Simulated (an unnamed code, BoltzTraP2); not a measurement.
## Strain and the band edges of NaLaS2

What does a small strain do to the gap and valleys of NaLaS2? The cell was relaxed beforehand at this level; its volume lies 6.1 % under that of the starting entry.

Method: DFT LDA, scalar-relativistic, plane waves, PAW, in the unnamed code.

### 1. Starting point

The structure is tetragonal, space group P4/mmm (No. 123). The conventional cell has a = 4.104 Å, b = 4.104 Å, c = 5.564 Å, α = 90.00°, β = 90.00°, γ = 90.00°. Nearest to Na lie 6 S at 2.78 to 2.90 Å. Nearest to La lie 6 S at 2.78 to 2.90 Å. Nearest to S lie 2 Na at 2.78 Å and 4 La at 2.90 Å. Nearest to S lie 2 La at 2.78 Å and 4 Na at 2.90 Å. Farther neighbours and most contacts between anions are not listed.

Coordinates:

```cif
data_structure
_symmetry_space_group_name_H-M 'P 1'
_symmetry_Int_Tables_number 1
_cell_length_a 4.1043
_cell_length_b 4.1043
_cell_length_c 5.5642
_cell_angle_alpha 90.000
_cell_angle_beta 90.000
_cell_angle_gamma 90.000
_cell_volume 93.73
loop_
_atom_site_label
_atom_site_type_symbol
_atom_site_fract_x
_atom_site_fract_y
_atom_site_fract_z
_atom_site_occupancy
Na1 Na 0.00000 0.00000 0.00000 1
La2 La 0.50000 0.50000 0.50000 1
S3 S 0.00000 0.00000 0.50000 1
S4 S 0.50000 0.50000 0.00000 1
```

### 2. Tighter thresholds

The runs that follow take small differences, which need a base closer to rest than an ordinary relaxation gives.

input.yaml reads:

```yaml
crystal:
  lattice:
    - [4.1042604537, 0.0, 0.0]
    - [0.0, 4.1042604537, 0.0]
    - [0.0, 0.0, 5.5641744743]
  atoms:
    - { symbol: Na, position: [0.0, 0.0, 0.0] }
    - { symbol: La, position: [0.5, 0.5, 0.5] }
    - { symbol: S, position: [0.0, 0.0, 0.5] }
    - { symbol: S, position: [0.5, 0.5, 0.0] }
kpoints:
  mp_grid: { grid: [10, 10, 6] }
hamiltonian:
  xc: lda
scf:
  occupations: { method: fixed }
output:
  forces: true
  stress: true
  eigenvalues: true
relax:
  adjacent_minimum: "off"
  f_tol: 0.001
  max_steps: 60
  cell: { stress_tol: 0.01 }
```

On the command line:

```console
dft run input.yaml --threads 2 --pin off --max-ram 5120MiB --backend cpu --events-out ev --progress --plain --runs-dir out
```

Numbers of over 12 decimals in the logs are rounded to 6 here.

Output:

```text
Engine: dft, aarch64-unknown-linux-gnu
Pseudopotentials: kind: paw
Pseudopotential: Na, paw, valence charge 9, recommended cutoff 420 eV (normal), Na.paw
Pseudopotential: La, paw, valence charge 11, recommended cutoff 420 eV (normal), La.paw
Pseudopotential: S, paw, valence charge 6, recommended cutoff 420 eV (normal), S.paw
Functional definition: SPW92
  exchange = slater_x
  correlation = pw_c
[...]
F+E_penalty+E_count = -9289.02315507 eV   max|allowed force component| = 5.029e-30 eV/Å   (the final SCF, on the basis selected at the relaxed cell)
  cell:  # Å, volume = 93.7761 Å³
    - [4.105266, 0, 0]
    - [0, 4.105266, 0]
    - [0, 0, 5.564289]
  atoms:
    - { symbol: Na, position: [0, 0, 0] }
    - { symbol: La, position: [0.500000, 0.500000, 0.5] }
    - { symbol: S, position: [0, 0, 0.5] }
    - { symbol: S, position: [0.500000, 0.500000, 0.0] }
[key lines of the parts left out:]
SCF converged after 5 iterations
Free energy (F): -9289.023155 eV
Fermi energy:    6.335844 eV
P = ⅓ Tr σ = -0.0006 GPa (-0.006 kbar)
```

Wall time 15 s (2 threads of Arm Neoverse V2, shared host); peak memory 0.45 GiB.

Little changed from the start: no atom moved by 0.005 Å and no cell edge by 0.1 %.

This step gave:

| Item | Value |
| --- | --- |
| free energy | -9289.0232 eV |
| pressure | -6.06e-4 GPa |
| energy per atom | -2322.2558 eV |
| volume per atom | 23.44 Å³ |
| VBM k | -0.5, -0.5, 0 |
| CBM k | 0, 0, 0 |
| gap on the ground-state mesh | 0.5463 eV |
| direct gap on the ground-state mesh | 0.5999 eV |

### 3. Curvature at the band edges

The curvature is taken from levels at small steps around each extremum, in 13 directions and at two step lengths.

input.yaml reads:

```yaml
crystal:
  lattice:
    - [4.1052658087, 0.0, 0.0]
    - [0.0, 4.1052658087, 0.0]
    - [0.0, 0.0, 5.5642892185]
  atoms:
    - { symbol: Na, position: [0.0, 0.0, 0.0] }
    - { symbol: La, position: [0.5, 0.5, 0.5] }
    - { symbol: S, position: [0.0, 0.0, 0.5] }
    - { symbol: S, position: [0.5, 0.5, 0.0] }
kpoints:
  mp_grid: { grid: [10, 10, 6] }
hamiltonian:
  xc: lda
scf:
  occupations: { method: gaussian, width: 0.01 }
  n_extra_bands: 10
output:
  eigenvalues: true
  eigenstates:
    kpoints:
      - [0.0, 0.0, 0.0]
      - [0.005226987, 0.0, 0.0]
      - [0.0, 0.005226987, 0.0]
      - [0.0, 0.0, 0.007084673]
      - [0.003696038, 0.003696038, 0.0]
      - [0.003696038, -0.003696038, 0.0]
      - [0.003696038, 0.0, 0.00500962]
      - [0.003696038, 0.0, -0.00500962]
      [... 151 more points cut here ...]
checkpoint:
  read: start.run
  write: ck
  compress: false
  write_wavefunctions: false
  write_every: 100000
```

Output:

```text
[...]
Crystal: 4 atoms, lattice volume = 93.776 Å³
Basis set: ecut = 420 eV, 1835 PW (Γ)
Bands: 26, of which v1, the nominal top of the filled ones, is band 16 counted from 1 (15 counted from 0)
Symmetry: 16 space group operations
[...]
k-points: 84 of 600
[...]
--- Band table (eV; the first three rows and the last of 84) ---
  k-point 0: bands = [... 12 lower, 5.0443, 6.2493, 6.2493, 6.2823, 6.8822, 9.4925, 9.6913, 9.7699, ... 6 higher]
  k-point 1: bands = [... 12 lower, 5.0510, 5.6612, 6.1325, 6.1325, 6.9035, 9.4746, 9.6884, 9.7112, ... 6 higher]
  k-point 2: bands = [... 12 lower, 5.0679, 5.0679, 5.9240, 5.9240, 6.9480, 9.4361, 9.6759, 9.6759, ... 6 higher]
  k-point 83: bands = [... 12 lower, 4.4534, 4.5187, 4.8882, 4.8882, 9.5039, 9.5039, 9.5644, 9.5644, ... 6 higher]
[key lines of the parts left out:]
SCF converged after 2 iterations
Free energy (F): -9289.023155 eV
Fermi energy:    6.609005 eV
```

The job ended after 7.5 s (2 threads; peak memory 0.44 GiB).

This step gave:

- gap: 0.5463 eV
- least direct gap at the extrema: 0.5999 eV

Principal masses from central differences at 0.008 and 0.03 1/Å; none where several bands meet, where no mass tensor could be fitted or where the gap at the point is too small for a parabola. Band extrema:

| band | point | k1 | k2 | k3 | valleys in the zone | degeneracy | E - E_VBM (eV) | direct gap there (eV) | m1 (m_e) | m2 (m_e) | m3 (m_e) | DOS mass of one valley (m_e) | conductivity mass (m_e) | non-parabolicity (1/eV) |
| --- | --- | --- | --- | --- | --- | --- | --- | --- | --- | --- | --- | --- | --- | --- |
| conduction | Γ | 0 | 0 | 0 | 1 | 1 | 0.5463 | 0.5999 | 0.307 | 0.307 | 5.82 | 0.82 | 0.449 | - |
| valence | M | -0.5 | -0.5 | 0 | 1 | 1 | 0 | 1.647 | 0.199 | 3.72 | 3.72 | 1.4 | 0.538 | - |
| valence | X | 0 | -0.5 | 0 | 2 | 1 | -0.032 | 2.94 | 0.597 | 1.39 | 10.2 | 2.04 | 1.2 | - |

The refined gap is 0.546 eV, within a few meV of the value on the ground-state mesh. Spin–orbit coupling is left out, and with these heavy atoms it can move the edges and change the masses.

### 4. Strained cell: uniform, +0.5 %

Uniform scaling of the cell gives the volume potentials and the stiffness against it.

The cell differs from the one that the last finished run ended in (a 4.105 → 4.126 Å, b 4.105 → 4.126 Å, c 5.564 → 5.592 Å).

input.yaml reads:

```yaml
crystal:
  lattice:
    - [4.1257921377, 0.0, 0.0]
    - [0.0, 4.1257921377, 0.0]
    - [0.0, 0.0, 5.5921106646]
  atoms:
    - { symbol: Na, position: [0.0, 0.0, 0.0] }
    - { symbol: La, position: [0.5, 0.5, 0.5] }
    - { symbol: S, position: [0.0, 0.0, 0.5] }
    - { symbol: S, position: [0.5, 0.5, 0.0] }
kpoints:
  mp_grid: { grid: [8, 8, 6] }
hamiltonian:
  xc: lda
scf:
  occupations: { method: gaussian, width: 0.01 }
  n_extra_bands: 7
output:
  forces: true
  stress: true
  eigenvalues: true
  eigenstates: { kpoints: [[0.0, 0.0, 0.0], [0.5, 0.5, 0.0]] }
  write_potential: true
  volumetric_format: npy
```

Output:

```text
[...]
Crystal: 4 atoms, lattice volume = 95.190 Å³
Basis set: ecut = 420 eV, 1851 PW (Γ)
Bands: 23, of which v1, the nominal top of the filled ones, is band 16 counted from 1 (15 counted from 0)
Symmetry: 16 space group operations
[...]
k-points: 60 of 384
[...]
k-point 0: bands = [... 12 lower, 4.8813, 6.0987, 6.0987, 6.1036, 6.7499, 9.2676, 9.4578, 9.5835, ... 3 higher]
  k-point 1: bands = [... 12 lower, 4.8881, 5.4972, 5.9849, 5.9849, 6.7706, 9.2512, 9.4552, 9.4923, ... 3 higher]
  k-point 2: bands = [... 12 lower, 4.9049, 4.9049, 5.7813, 5.7813, 6.8137, 9.2161, 9.4484, 9.4484, ... 3 higher]
  k-point 59: bands = [... 12 lower, 4.3408, 4.3895, 4.7055, 4.7055, 9.2750, 9.2750, 9.3432, 9.3432, ... 3 higher]
[key lines of the parts left out:]
SCF converged after 7 iterations
Free energy (F): -9289.018701 eV
Fermi energy:    6.451500 eV
P = ⅓ Tr σ = -0.9868 GPa (-9.868 kbar)
```

The job ended after 3.9 s (2 threads; peak memory 0.41 GiB; 7.5 s of CPU time).

From the run's Fermi level; bands 1 to 16 are filled. Levels at the listed points:

| k1 | k2 | k3 | band 14 (eV) | band 15 (eV) | band 16 (eV) | band 17 (eV) | band 18 (eV) | band 19 (eV) |
| --- | --- | --- | --- | --- | --- | --- | --- | --- |
| 0 | 0 | 0 | -0.3528 | -0.3528 | -0.3479 | 0.2984 | 2.816 | 3.006 |
| 0.5 | 0.5 | 0 | -1.138 | -1.138 | -0.3045 | 1.392 | 1.392 | 2.822 |

The pressure is -0.99 GPa.

The run ends at a pressure of -0.99 GPa.

### 5. Strained cell: uniform, -0.5 %

The opposite sign, so that central differences cancel the even orders.

The cell differs from the one that the last finished run ended in (a 4.126 → 4.085 Å, b 4.126 → 4.085 Å, c 5.592 → 5.536 Å).

Changes to input.yaml since step 4:

```diff
@@ -2,5 +2,5 @@
   lattice:
-    - [4.1257921377, 0.0, 0.0]
-    - [0.0, 4.1257921377, 0.0]
-    - [0.0, 0.0, 5.5921106646]
+    - [4.0847394796, 0.0, 0.0]
+    - [0.0, 4.0847394796, 0.0]
+    - [0.0, 0.0, 5.5364677724]
   atoms:
```

Output:

```text
[...]
Crystal: 4 atoms, lattice volume = 92.376 Å³
Basis set: ecut = 420 eV, 1819 PW (Γ)
Bands: 23, of which v1, the nominal top of the filled ones, is band 16 counted from 1 (15 counted from 0)
Symmetry: 16 space group operations
[...]
k-points: 60 of 384
[...]
k-point 0: bands = [... 12 lower, 5.2115, 6.4029, 6.4029, 6.4655, 7.0165, 9.7211, 9.9290, 9.9593, ... 3 higher]
  k-point 1: bands = [... 12 lower, 5.2182, 5.8293, 6.2831, 6.2831, 7.0385, 9.7015, 9.9250, 9.9313, ... 3 higher]
  k-point 2: bands = [... 12 lower, 5.2350, 5.2350, 6.0695, 6.0695, 7.0843, 9.6593, 9.9069, 9.9069, ... 3 higher]
  k-point 59: bands = [... 12 lower, 4.5682, 4.6506, 5.0765, 5.0765, 9.7367, 9.7367, 9.7888, 9.7888, ... 3 higher]
[key lines of the parts left out:]
SCF converged after 7 iterations
Free energy (F): -9289.018556 eV
Fermi energy:    6.773022 eV
P = ⅓ Tr σ = 1.0581 GPa (10.581 kbar)
```

Run time: 3.8 s. Hardware: 2 threads; peak memory 0.41 GiB; 7.4 s of CPU time.

From the run's Fermi level; bands 1 to 16 are filled. Levels at the listed points:

```
 k1   k2  k3  band 14 (eV)  band 15 (eV)  band 16 (eV)  band 17 (eV)  band 18 (eV)  band 19 (eV)
  0    0   0       -0.3701       -0.3701       -0.3075        0.2435         2.948         3.156
0.5  0.5   0        -1.151        -1.151       -0.2435         1.351         1.351         2.962
```

The pressure is 1.06 GPa.

The run ends at a pressure of 1.06 GPa.

### 6. Strained cell: along x, +0.5 %

A stretch along x gives the potentials and stresses for that axis.

The cell differs from the one that the last finished run ended in (a 4.085 → 4.126 Å, b 4.085 → 4.105 Å, c 5.536 → 5.564 Å).

Changes to input.yaml since step 5:

```diff
@@ -2,5 +2,5 @@
   lattice:
-    - [4.0847394796, 0.0, 0.0]
-    - [0.0, 4.0847394796, 0.0]
-    - [0.0, 0.0, 5.5364677724]
+    - [4.1257921377, 0.0, 0.0]
+    - [0.0, 4.1052658087, 0.0]
+    - [0.0, 0.0, 5.5642892185]
   atoms:
```

Output:

```text
[...]
Crystal: 4 atoms, lattice volume = 94.245 Å³
Basis set: ecut = 420 eV, 1843 PW (Γ)
Bands: 23, of which v1, the nominal top of the filled ones, is band 16 counted from 1 (15 counted from 0)
Symmetry: 8 space group operations
[...]
k-points: 100 of 384
[...]
k-point 0: bands = [... 12 lower, 5.0032, 6.1764, 6.2024, 6.2277, 6.8486, 9.4247, 9.6199, 9.7123, ... 3 higher]
  k-point 1: bands = [... 12 lower, 5.0100, 5.6083, 6.0586, 6.0860, 6.8702, 9.4070, 9.6170, 9.6367, ... 3 higher]
  k-point 2: bands = [... 12 lower, 5.0097, 5.0270, 5.8481, 5.8779, 6.9151, 9.3691, 9.6034, 9.6066, ... 3 higher]
  k-point 99: bands = [... 12 lower, 4.4145, 4.4783, 4.8234, 4.8345, 9.4305, 9.4385, 9.4949, 9.4975, ... 3 higher]
[key lines of the parts left out:]
SCF converged after 7 iterations
Free energy (F): -9289.022334 eV
Fermi energy:    6.562686 eV
P = ⅓ Tr σ = -0.3032 GPa (-3.032 kbar)
```

It took 6.1 s on 2 threads; peak memory 0.47 GiB; 12 s of CPU time.

From the run's Fermi level; bands 1 to 16 are filled. Levels at the listed points:

```
 k1   k2  k3  band 14 (eV)  band 15 (eV)  band 16 (eV)  band 17 (eV)  band 18 (eV)  band 19 (eV)
  0    0   0       -0.3863       -0.3603        -0.335        0.2859         2.862         3.057
0.5  0.5   0        -1.151        -1.146       -0.2859         1.368         1.389         2.867
```

At this level the gap is 0.57 eV on the k-mesh of the self-consistent run, which can miss the band edges.

### 7. Strained cell: along x, -0.5 %

The opposite sign, so that central differences cancel the even orders.

The cell differs from the one that the last finished run ended in (a 4.126 → 4.085 Å).

Changes to input.yaml since step 6:

```diff
@@ -2,3 +2,3 @@
   lattice:
-    - [4.1257921377, 0.0, 0.0]
+    - [4.0847394796, 0.0, 0.0]
     - [0.0, 4.1052658087, 0.0]
```

Output:

```text
[...]
Crystal: 4 atoms, lattice volume = 93.307 Å³
Basis set: ecut = 420 eV, 1835 PW (Γ)
Bands: 23, of which v1, the nominal top of the filled ones, is band 16 counted from 1 (15 counted from 0)
Symmetry: 8 space group operations
[...]
k-points: 100 of 384
[...]
k-point 0: bands = [... 12 lower, 5.1046, 6.2965, 6.3233, 6.3372, 6.9157, 9.5608, 9.7634, 9.8285, ... 3 higher]
  k-point 1: bands = [... 12 lower, 5.1111, 5.7144, 6.1794, 6.2076, 6.9369, 9.5426, 9.7603, 9.7753, ... 3 higher]
  k-point 2: bands = [... 12 lower, 5.1100, 5.1272, 5.9704, 6.0011, 6.9808, 9.5036, 9.7457, 9.7492, ... 3 higher]
  k-point 99: bands = [... 12 lower, 4.5076, 4.5597, 4.9428, 4.9544, 9.5697, 9.5780, 9.6318, 9.6345, ... 3 higher]
[key lines of the parts left out:]
SCF converged after 7 iterations
Free energy (F): -9289.022316 eV
Fermi energy:    6.655571 eV
P = ⅓ Tr σ = 0.3121 GPa (3.121 kbar)
```

Wall time 6.1 s (2 threads); peak memory 0.46 GiB; 12 s of CPU time.

From the run's Fermi level; bands 1 to 16 are filled. Levels at the listed points:

```
 k1   k2  k3  band 14 (eV)  band 15 (eV)  band 16 (eV)  band 17 (eV)  band 18 (eV)  band 19 (eV)
  0    0   0        -0.359       -0.3322       -0.3183        0.2601         2.905         3.108
0.5  0.5   0        -1.142        -1.137       -0.2601         1.359         1.379         2.913
```

The run ends at a pressure of 0.31 GPa.

### 8. Strained cell: along z, +0.5 %

A stretch along z gives the potentials and stresses for that axis.

The cell differs from the one that the last finished run ended in (a 4.085 → 4.105 Å, c 5.564 → 5.592 Å).

Changes to input.yaml since step 7:

```diff
@@ -2,5 +2,5 @@
   lattice:
-    - [4.0847394796, 0.0, 0.0]
+    - [4.1052658087, 0.0, 0.0]
     - [0.0, 4.1052658087, 0.0]
-    - [0.0, 0.0, 5.5642892185]
+    - [0.0, 0.0, 5.5921106646]
   atoms:
```

Output:

```text
[...]
Crystal: 4 atoms, lattice volume = 94.245 Å³
Basis set: ecut = 420 eV, 1835 PW (Γ)
Bands: 23, of which v1, the nominal top of the filled ones, is band 16 counted from 1 (15 counted from 0)
Symmetry: 16 space group operations
[...]
k-points: 60 of 384
[...]
k-point 0: bands = [... 12 lower, 4.9809, 6.2119, 6.2179, 6.2179, 6.8161, 9.4024, 9.5997, 9.6984, ... 3 higher]
  k-point 1: bands = [... 12 lower, 4.9874, 5.6020, 6.1048, 6.1048, 6.8364, 9.3855, 9.5971, 9.6306, ... 3 higher]
  k-point 2: bands = [... 12 lower, 5.0033, 5.0033, 5.9027, 5.9027, 6.8786, 9.3495, 9.5895, 9.5895, ... 3 higher]
  k-point 59: bands = [... 12 lower, 4.4327, 4.4697, 4.8226, 4.8226, 9.4129, 9.4129, 9.4790, 9.4790, ... 3 higher]
[key lines of the parts left out:]
SCF converged after 7 iterations
Free energy (F): -9289.021651 eV
Fermi energy:    6.545857 eV
P = ⅓ Tr σ = -0.3966 GPa (-3.966 kbar)
```

Wall time 3.9 s (2 threads); peak memory 0.41 GiB; 7.5 s of CPU time.

From the run's Fermi level; bands 1 to 16 are filled. Levels at the listed points:

```csv
k1,k2,k3,band 14 (eV),band 15 (eV),band 16 (eV),band 17 (eV),band 18 (eV),band 19 (eV)
0,0,0,-0.334,-0.3279,-0.3279,0.2702,2.857,3.054
0.5,0.5,0,-1.133,-1.133,-0.2816,1.38,1.38,2.866
```

The run ends at a pressure of -0.40 GPa.

(Continued in part 2 of 2.)

[Launcher and loader lines and one remark on files are left out of these logs.]

[Logs are printed without paths, hosts, clocks, repeated set-up lines and the standing remarks that a program may print on its own settings, such as how far it seeks lower states.]

[Hosts, paths, dates, database ids (printed as entryN), source tags and the programs' standing remarks are cut or masked in the printed files.]
